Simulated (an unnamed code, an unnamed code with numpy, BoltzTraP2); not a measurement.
# Cu2O (Cuprite): Seebeck coefficient, 300 K against p-type doping, fitted and tested on a withheld row

The database entry behind the starting cell differs from later determinations by our own check (0.1 to 0.3 % short, probably kX units), so it need not match the best structure at ambient conditions.

System: Cu2O (Cuprite), 4 Cu and 2 O in the cell, space group Pn-3m. Cell as run: a = 4.260, b = 4.260, c = 4.260 Å, angles 90.0, 90.0, 90.0°, 6 atoms. From the study “Carriers in Cu2O (Cuprite)”.

Method: DFT PBEsol, scalar-relativistic, plane waves, PAW (unnamed code). Settings shared by all rows: cutoff 420 eV, Gaussian occupations. Semilocal functionals usually give gaps that are too small, and light masses that are too light along with them. The cell is held at the given size, where this functional leaves a pressure of -3.3 GPa; gaps, masses and elastic constants belong to that cell. Without spin–orbit coupling the valence top is threefold; the coupling would split off one band and change the heavy-hole masses.

Boltzmann transport in rigid bands with a constant relaxation time, without phonon drag. Mean of the diagonal.

The table, with one value held back:

| p-type doping (cm⁻³) | Seebeck coefficient, 300 K (μV/K) |
| --- | --- |
| 1.000e17 | 844.8 |
| 1.000e18 | 652.7 |
| 3.000e18 | 558.2 |
| 1.000e19 | 454.8 |
| 3.000e19 | 361.2 |
| 1.000e20 | ? |
| 3.000e20 | 176.6 |
| 1.000e21 | 100.1 |

**Question.** Choose a law, fit it, and give the withheld Seebeck coefficient, 300 K (p-type doping = 1.000e20 cm⁻³).

**Law.** For a non-degenerate semiconductor the Seebeck coefficient moves by (k/e) ln 10 = 198 μV/K for each decade of carriers, a straight line in log10 n. Only rows with |S| over 200 μV/K (a picked bound, near the onset of degeneracy) and past any maximum of |S| are used. In symbols, S = c0 + c1 log10 n, with Seebeck coefficient, 300 K in μV/K.

**Fit.** Least squares on 5 rows: the means are 18.3908 for log10 n and 574.34 for the value; the sums about the means are Sxx = 3.64543 and Sxy = -712.507. So c1 = Sxy/Sxx = -195.452 and c0 = 574.34 − c1 × 18.3908 = 4168.85.

| p-type doping (cm⁻³) | log10 n | computed | fit | computed − fit |
| --- | --- | --- | --- | --- |
| 1.000e17 | 17 | 844.8 | 846.17 | -1.37 |
| 1.000e18 | 18 | 652.7 | 650.71 | 1.99 |
| 3.000e18 | 18.477 | 558.2 | 557.48 | 0.72 |
| 1.000e19 | 19 | 454.8 | 455.26 | -0.46 |
| 3.000e19 | 19.477 | 361.2 | 362.03 | -0.83 |

The slope is -195 μV/K a decade, 99 % of the non-degenerate 198.

**Prediction.** At p-type doping = 1.000e20 cm⁻³, log10 n = 20, so the law predicts 259.81 μV/K. The computed value is 261.2 μV/K, 1.39 above the prediction (0.5 % of it). The row lies beyond the fitted rows, so this is an extrapolation. The miss is about equal to the rms residual of the fit, 1.20.

Wall times in the study that this comes from, which may hold more runs than are used here (unnamed code, PBEsol, Cu2O, 6 atoms, cutoff 420 eV), all on 4 threads of Arm Neoverse V2, shared host:

| run | k-mesh | dense mesh | wall time |
| --- | --- | --- | --- |
| SCF | 4×4×4 | – | 1.2 s |
| SCF | 8×8×8 | – | 2.3 s |
| SCF, dense-mesh levels and bands, from a saved state | 8×8×8 | 12×12×12 | 5.5 s |
| SCF and states at listed k-points, from a saved state | 8×8×8 | – | 7.3 s |

[Hosts, paths, dates, database ids (printed as entryN), source tags and the programs' standing remarks are cut or masked in the printed files.]
